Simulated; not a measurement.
**From HSE06 to G0W0: BiOBr (P4/nmm)**

Aim: the quasiparticle gap of BiOBr (P4/nmm), starting from HSE06.

Calculated with the unnamed code; HSE06, then G0W0 on it, plane waves, PAW.

The database entry behind the starting cell differs from later determinations by our own check (0.1 to 0.3 % short, probably kX units), so it need not match the best structure at ambient conditions.

### Step 1. The structure

Symmetry: P4/nmm, No. 129, tetragonal system. Conventional cell: a = 3.916 Å, b = 3.916 Å, c = 8.077 Å, α = 90.00°, β = 90.00°, γ = 90.00°. Nearest to Bi lie 4 O at 2.32 Å and 4 Br at 3.18 Å. Nearest to Br lie 4 Bi at 3.18 Å. O has 4 Bi at 2.32 Å nearest. Farther neighbours and most contacts between anions are not listed.

The cell and positions come from the Crystallography Open Database and are kept as given unless a step says otherwise. Spin-orbit coupling is left out unless a step names it. The default PAW set here is soft_2. Its files were made with PBE.

### Step 2. HSE06 levels on the mesh and at listed points

HSE06 mixes in a quarter of exact exchange at short range.

This step: DFT, HSE06, plane waves, PAW.

Input file input.yaml:

```yaml
crystal:
  lattice:
    - [3.916, 0.0, 0.0]
    - [0.0, 3.916, 0.0]
    - [0.0, 0.0, 8.077]
  atoms:
    - { symbol: Bi, position: [0.0, 0.5, 0.154] }
    - { symbol: Bi, position: [0.5, 0.0, 0.846] }
    - { symbol: Br, position: [0.0, 0.5, 0.653] }
    - { symbol: Br, position: [0.5, 0.0, 0.347] }
    - { symbol: O, position: [0.0, 0.0, 0.0] }
    - { symbol: O, position: [0.5, 0.5, 0.0] }
kpoints:
  mp_grid: { grid: [4, 4, 2] }
  band_path:
    path:
      - [0.0, 0.0, 0.0]
      - [0.0, 0.5, 0.0]
      - [0.5, 0.5, 0.0]
      - [0.0, 0.0, 0.5]
      - [0.0, 0.5, 0.5]
      - [0.5, 0.5, 0.5]
      - [0.0, 0.4, 0.5]
      - [0.0, 0.0, 0.4]
    npoints: 1
hamiltonian:
  xc: hse06
scf:
  occupations: { method: fixed }
  n_extra_bands: 6
output:
  eigenvalues: true
```

Started as:

```console
dft run input.yaml --threads 3 --pin off --max-ram 64512MiB --backend cuda --events-out ev --progress --plain --runs-dir out --devices 1 --max-vram 24GiB  # rebuilt from the run's record
```

Numbers of over 12 decimals in the logs are rounded to 6 here.

The program printed:

```text
scf.n_extra_bands = 6 over 28 filled bands (N_el = 56.0): the run solves 34 bands
GPUs: using 1 of 1 available (devices: 1).
Engine: dft, x86_64-unknown-linux-gnu
Pseudopotentials: kind: paw
Pseudopotential: Bi, paw, valence charge 15, recommended cutoff 420 eV (normal), Bi.paw
Pseudopotential: Br, paw, valence charge 7, recommended cutoff 420 eV (normal), Br.paw
Pseudopotential: O, paw, valence charge 6, recommended cutoff 420 eV (normal), O.paw
Functional definition: HSE06
  parameter a = 0.25
  parameter omega = 0.11/bohr
  exchange = pbe_x - a*pbe_x_sr(omega) + a*exact_x_sr(omega)
  correlation = pbe_c
davidson cushion auto → on  (no smearing: the cushion is to keep the highest requested band from converging to the state above it; pin scf.eigensolver.cushion to override)
device memory: the entry about to start is reckoned to put 1.5 GiB on a device that reports 76.1 GiB free (of which the cap on the GPU budget leaves the run 24.0 GiB)
GPU FFT provider: cuFFT
GPU libraries: cuBLAS 13.8.2, cuFFT 12.4.0, cuSOLVER 12.3.4
Crystal: 6 atoms, lattice volume = 123.861 Å³
Basis set: ecut = 420 eV, 2419 PW (Γ)
Bands: 34, of which v1, the nominal top of the filled ones, is band 28 counted from 1 (27 counted from 0)
Symmetry: 16 space group operations
Space group: P4/nmm (ITA 129), of the structure as read, at distance tolerance 5.0e-5 Å
k-points: 12 of 32
Non-local potential: Bi, projectors of the file, l = 0: 2, l = 1: 2, l = 2: 2, l = 3: 2
Non-local potential: Br, projectors of the file, l = 0: 2, l = 1: 2, l = 2: 2
Non-local potential: O, projectors of the file, l = 0: 2, l = 1: 2, l = 2: 1
PAW form: soft (Blöchl's): semilocal exchange-correlation on the pseudo side does not see the compensation charge
PAW frozen core: Bi, regenerated for the run's functional, and the local potential with it (the file was generated under x = pbe(κ = 0.804, μ = 0.219515), c = pbe(β = 0.066725))
PAW frozen core: Br, regenerated for the run's functional, and the local potential with it (the file was generated under x = pbe(κ = 0.804, μ = 0.219515), c = pbe(β = 0.066725))
PAW frozen core: O, regenerated for the run's functional, and the local potential with it (the file was generated under x = pbe(κ = 0.804, μ = 0.219515), c = pbe(β = 0.066725))
PAW one-centre angular grid: Bi, 590 points (default); XC on 64 Gauss nodes
PAW one-centre angular grid: Br, 110 points (default); XC on 64 Gauss nodes
PAW one-centre angular grid: O, 110 points (default); XC on 96 Gauss nodes
Initial density: superposition of atomic densities (neutral atoms: chi_scale 0, normalization atom), corrected by the library's trained network
Initial wavefunctions: pseudopotential atomic-orbital guess
GPU buffer pool allocated for 39366 grid points (all kernels)
GPU transforms: local potential and band sums: pruned to the plane-wave sphere, on 27×27×54
Functional: x = pbe(κ = 0.804, μ = 0.219515), c = pbe(β = 0.066725), warm-up for x = pbe(κ = 0.804, μ = 0.219515) + 0.25 (exact − pbe) at short range (hse, ω = 0.207870 Å⁻¹), c = pbe(β = 0.066725); HSE06 as pw.x's `hse` composes it (authors' and Libxc's form: `xc: wpbeh`)
SCF iter   1: F=—  HF=-31495.987526 eV  |F-HF|=—  |Δ(HF+E_count)|=         —  Δρ=2.02e-3  dr2=9.27e-3  ethr=1.77e-3  ⟨swp⟩=6.0  Hψ=1762  notcnv=0
preconditioner: auto → none  [insulator: Δε(μ)=2.254 eV  Ē_g=16.487 eV  n_scr=30 (ndim 8)  ℏωp=25.0 eV  f_vac=0.002]
SCF iter   2: F=—  HF=-31495.993228 eV  |F-HF|=—  |Δ(HF+E_count)|=   5.70e-3  Δρ=2.59e-3  dr2=2.10e-2  ethr=1.66e-5  ⟨swp⟩=5.0  Hψ=1409  notcnv=0  defer=1
SCF iter   3: F=—  HF=-31495.990060 eV  |F-HF|=—  |Δ(HF+E_count)|=   3.17e-3  Δρ=8.45e-4  dr2=9.94e-4  ethr=1.66e-5  ⟨swp⟩=4.0  Hψ=1059  notcnv=0
iter 4 solved again at ethr=7.95e-8 eV; its pass at ethr=1.78e-6 eV (dr2=4.45e-5 eV) is discarded
SCF iter   4: F=-31495.990225 eV  HF=-31495.990149 eV  |F-HF|=7.61e-5  |Δ(HF+E_count)|=   8.85e-5  Δρ=3.00e-4  dr2=5.04e-5  ethr=7.95e-8  ⟨swp⟩=3.1  Hψ=2132  notcnv=0
SCF 1 stopped early in 4 iterations: F = -31495.990225 eV  dr2 = 5.04e-5
  greatest PAW one-centre occupation: 0.991 electrons in one spin orbital (limit 2), on the Bi atom at site 1 (counted from 0), in its partial waves of l = 2
device memory: the entry about to start is reckoned to put 2.3 GiB on a device that reports 76.1 GiB free (of which the cap on the GPU budget leaves the run 24.0 GiB)
GPU FFT provider: cuFFT
GPU libraries: cuBLAS 13.8.2, cuFFT 12.4.0, cuSOLVER 12.3.4
Initial density: handed on by an earlier stage of this run
Initial wavefunctions: those handed on with the density
GPU buffer pool allocated for 39366 grid points (all kernels)
GPU transforms: local potential and band sums: pruned to the plane-wave sphere, on 27×27×54
Functional: x = pbe(κ = 0.804, μ = 0.219515) + 0.25 (exact − pbe) at short range (hse, ω = 0.207870 Å⁻¹), c = pbe(β = 0.066725); HSE06 as pw.x's `hse` composes it (authors' and Libxc's form: `xc: wpbeh`)
Exchange kernel: α = 0.2500, screened, ω = 0.2079 Å⁻¹, Wigner–Seitz truncation, v(0) = 1033.7252 eV·Å³, q-mesh 4×4×2, nearest image of the exchange supercell L = 15.66 Å, pair-density grid 24×24×40, without the augmentation charges, whose exchange is taken in its separable form by FFT convolution over the k-point mesh (sized by the pseudopotential files, 27×27×54 at the most), smooth part of the exact exchange by density-matrix convolution in up to 2.49 GiB of GPU memory as planned if the GPU has room (build and FFT work areas not counted)
Frozen-core exchange: fock
SCF iter   1: F=—  HF=-31506.449118 eV  |F-HF|=—  |Δ(HF+E_count)|=         —  Δρ=7.32e-3  dr2=7.33e-2  ethr=9.00e-7  ⟨swp⟩=7.5  Hψ=2393  notcnv=0
preconditioner: auto → none  [insulator: Δε(μ)=3.232 eV  Ē_g=18.555 eV  n_scr=30 (ndim 8)  ℏωp=25.0 eV  f_vac=0.002]
SCF iter   2: F=—  HF=-31506.429468 eV  |F-HF|=—  |Δ(HF+E_count)|=   1.96e-2  Δρ=4.96e-3  dr2=2.19e-2  ethr=9.00e-7  ⟨swp⟩=5.1  Hψ=1701  notcnv=0
SCF iter   3: F=—  HF=-31506.426621 eV  |F-HF|=—  |Δ(HF+E_count)|=   2.85e-3  Δρ=2.12e-3  dr2=1.26e-2  ethr=9.00e-7  ⟨swp⟩=5.0  Hψ=1658  notcnv=0
SCF iter   4: F=—  HF=-31506.444071 eV  |F-HF|=—  |Δ(HF+E_count)|=   1.75e-2  Δρ=1.31e-3  dr2=3.12e-3  ethr=9.00e-7  ⟨swp⟩=5.0  Hψ=1715  notcnv=0
SCF iter   5: F=—  HF=-31506.443264 eV  |F-HF|=—  |Δ(HF+E_count)|=   8.08e-4  Δρ=2.27e-4  dr2=1.50e-4  ethr=9.00e-7  ⟨swp⟩=4.0  Hψ=1310  notcnv=0
SCF iter   6: F=—  HF=-31506.443759 eV  |F-HF|=—  |Δ(HF+E_count)|=   4.95e-4  Δρ=4.09e-4  dr2=2.70e-4  ethr=1.52e-7  ⟨swp⟩=4.0  Hψ=1418  notcnv=0
SCF iter   7: F=-31506.443708 eV  HF=-31506.443708 eV  |F-HF|=3.83e-7  |Δ(HF+E_count)|=   5.11e-5  Δρ=5.33e-5  dr2=6.15e-6  ethr=1.52e-7  ⟨swp⟩=4.0  Hψ=1106  notcnv=0
SCF 2 stopped early in 7 iterations: F = -31506.443708 eV  dr2 = 6.15e-6
hybrid outer 1: dexx = +2.161e-2 eV, tail = 7.44e-5 eV
GPU FFT provider: cuFFT
GPU libraries: cuBLAS 13.8.2, cuFFT 12.4.0, cuSOLVER 12.3.4
GPU buffer pool allocated for 39366 grid points (all kernels)
GPU transforms: local potential and band sums: pruned to the plane-wave sphere, on 27×27×54
Exchange kernel: α = 0.2500, screened, ω = 0.2079 Å⁻¹, Wigner–Seitz truncation, v(0) = 1033.7252 eV·Å³, q-mesh 4×4×2, nearest image of the exchange supercell L = 15.66 Å, pair-density grid 24×24×40, without the augmentation charges, whose exchange is taken in its separable form by FFT convolution over the k-point mesh (sized by the pseudopotential files, 27×27×54 at the most), smooth part of the exact exchange by density-matrix convolution in up to 2.49 GiB of GPU memory as planned if the GPU has room (build and FFT work areas not counted)
Frozen-core exchange: fock
SCF iter   1: F=—  HF=-31506.443570 eV  |F-HF|=—  |Δ(HF+E_count)|=         —  Δρ=1.02e-4  dr2=2.02e-5  ethr=6.64e-7  ⟨swp⟩=2.0  Hψ=900  notcnv=0
preconditioner: auto → none  [insulator: Δε(μ)=3.192 eV  Ē_g=18.569 eV  n_scr=30 (ndim 8)  ℏωp=25.0 eV  f_vac=0.004]
iter 2 solved again at ethr=1.04e-9 eV; its pass at ethr=3.33e-8 eV (dr2=5.84e-7 eV) is discarded
SCF iter   2: F=—  HF=-31506.443569 eV  |F-HF|=—  |Δ(HF+E_count)|=   1.57e-6  Δρ=2.68e-5  dr2=7.94e-7  ethr=1.04e-9  ⟨swp⟩=3.2  Hψ=2316  notcnv=0
SCF iter   3: F=—  HF=-31506.443570 eV  |F-HF|=—  |Δ(HF+E_count)|=   7.34e-7  Δρ=7.97e-6  dr2=1.21e-7  ethr=1.04e-9  ⟨swp⟩=3.8  Hψ=1152  notcnv=0
SCF iter   4: F=-31506.443570 eV  HF=-31506.443570 eV  |F-HF|=4.39e-9  |Δ(HF+E_count)|=   8.99e-9  Δρ=2.19e-6  dr2=1.24e-8  ethr=1.54e-10  ⟨swp⟩=3.0  Hψ=957  notcnv=0
SCF 3 converged in 4 iterations: F = -31506.443570 eV  dr2 = 1.24e-8
hybrid outer 2: dexx = +9.550e-7 eV, tail = 4.82e-8 eV, Δε = 3.52e-3 eV (about 1.09e-4 eV left of the loop's levels)
device memory: the entry about to start is reckoned to put 0.6 GiB on a device that reports 74.0 GiB free (of which the cap on the GPU budget leaves the run 24.0 GiB)
NSCF: frozen V_eff on 8 k-points
hybrid SCF converged: 2 outer / 11 inner (+4 warm-up), last move |dexx| = 9.55e-7 eV, tail = 4.82e-8 eV
Stability not checked: this state was not tested for a lower state beside it, because the functional holds exact exchange (a hybrid, or Hartree-Fock), whose exchange loop this test does not read (fock_operator; see scf.lower_state_search)
Free energy (F): -31506.443570 eV
Frozen-core exchange: fock
Harris-Foulkes:  -31506.443570 eV  (|F-HF|=4.39e-9)
Internal energy: -31506.443570 eV  (E = F + TS)
E sigma→0 (E₀):  -31506.443570 eV
Fermi energy:    6.821188 eV
--- Per-component energies (eV) ---
  E_band       = -318.785048
  E_kinetic    = 1218.565293
  E_local      = -5439.171874  (includes V_loc(G=0)·N_el)
  E_nonlocal   = 1366.528184
  E_hartree    = 1994.161235
  E_xc         = -779.852210
  E_vxc        = -548.592278  (∫ρ·V_xc dr)
  E_exx        = -135.028352  (= α·E_x^exact, valence–valence)
  E_paw        = -26214.743000  (= ΣΔE_a)
  E_vpaw       = -634.386835  (= ΣTr[D̂ρ^β])
  E_aug_tail   = 0.004007  (compensation charges beyond the density's cutoff)
  E_ewald      = -3516.430001
  E_core_change = -0.476852  (= ΣΔE_core)
  E_smearing   = -0.000000  (= −TS)
  E_closure    = -0.000000  (closes the sum)
  Σ components = -31506.443570   (vs F -31506.443570, Δ=0.00e0)
--- Band table (eV; the first three rows and the last of 12) ---
  k-point 0: bands = [... 24 lower, 5.7195, 6.0300, 6.0300, 6.2279, 10.2529, 11.1762, 12.9589, 12.9589, ... 2 higher]
  k-point 1: bands = [... 24 lower, 5.7619, 6.3399, 6.3399, 6.7341, 10.0128, 10.4434, 12.7821, 12.7821, ... 2 higher]
  k-point 2: bands = [... 24 lower, 6.1908, 6.3717, 6.4501, 6.7628, 11.8940, 12.1822, 12.1920, 12.7025, ... 2 higher]
  k-point 11: bands = [... 24 lower, 5.5089, 5.5089, 5.6300, 5.6300, 11.9430, 11.9430, 13.4360, 13.4360, ... 2 higher]
```

Elapsed: 9.5 s, on 1 × NVIDIA H100 80GB HBM3 (shared by 3 runs) with 3 threads of AMD EPYC 7R13 (Zen 3), shared host; peak memory 1.3 GiB.

Reading the cycles: dr2 is the Hartree energy of the density residual (eV), the measure of convergence; HF is the Harris–Foulkes estimate of the energy, which meets the free energy F at convergence.

Numbers from this step:

| Property | Result |
| --- | --- |
| gap | 3.035 eV |
| valence top at | k = (0.000, 0.400, 0.500) |
| conduction bottom at | Z |
| least direct gap | 3.279 eV |
| exact-exchange fraction | 0.25 |

Over mesh and listed points the gap is 3.035 eV, from k = (0.000, 0.400, 0.500) to k = (0.000, 0.000, 0.500). The least direct gap found is 3.279 eV, at k = (0.000, 0.000, 0.500). On the 4×4×2 mesh alone the same run gives 3.192 eV, so that mesh misses an edge of HSE06: 3.192 − 3.035 = +0.157 eV.

(Continued in part 2 of 2.)

[Paths, hosts, dates, memory and timing lines, banners, echoed tables and standing remarks are left out of the program output.]

[Logs are printed without paths, hosts, clocks, repeated set-up lines and the standing remarks that a program may print on its own settings, such as how far it seeks lower states.]

[Runs of the session that timed out or met a known fault of the program may be left out.]

[Cells called generated may have been cut or substituted from an entry of the Crystallography Open Database or the Materials Project.]

[Hosts, paths, dates, database ids (printed as entryN), source tags and the programs' standing remarks are cut or masked in the printed files.]

[Where an RPA ε∞ is given, it is that of the G0W0 mesh and is not shown converged in it. Names of k-points follow the symmetry that the program found, which can be lower than the space group named. Band edges on a path are those of the sampled points; other points can move an edge, and change direct to indirect where valleys lie close.]

[Hybrid gaps are those of their k-mesh and are not shown converged in it.]
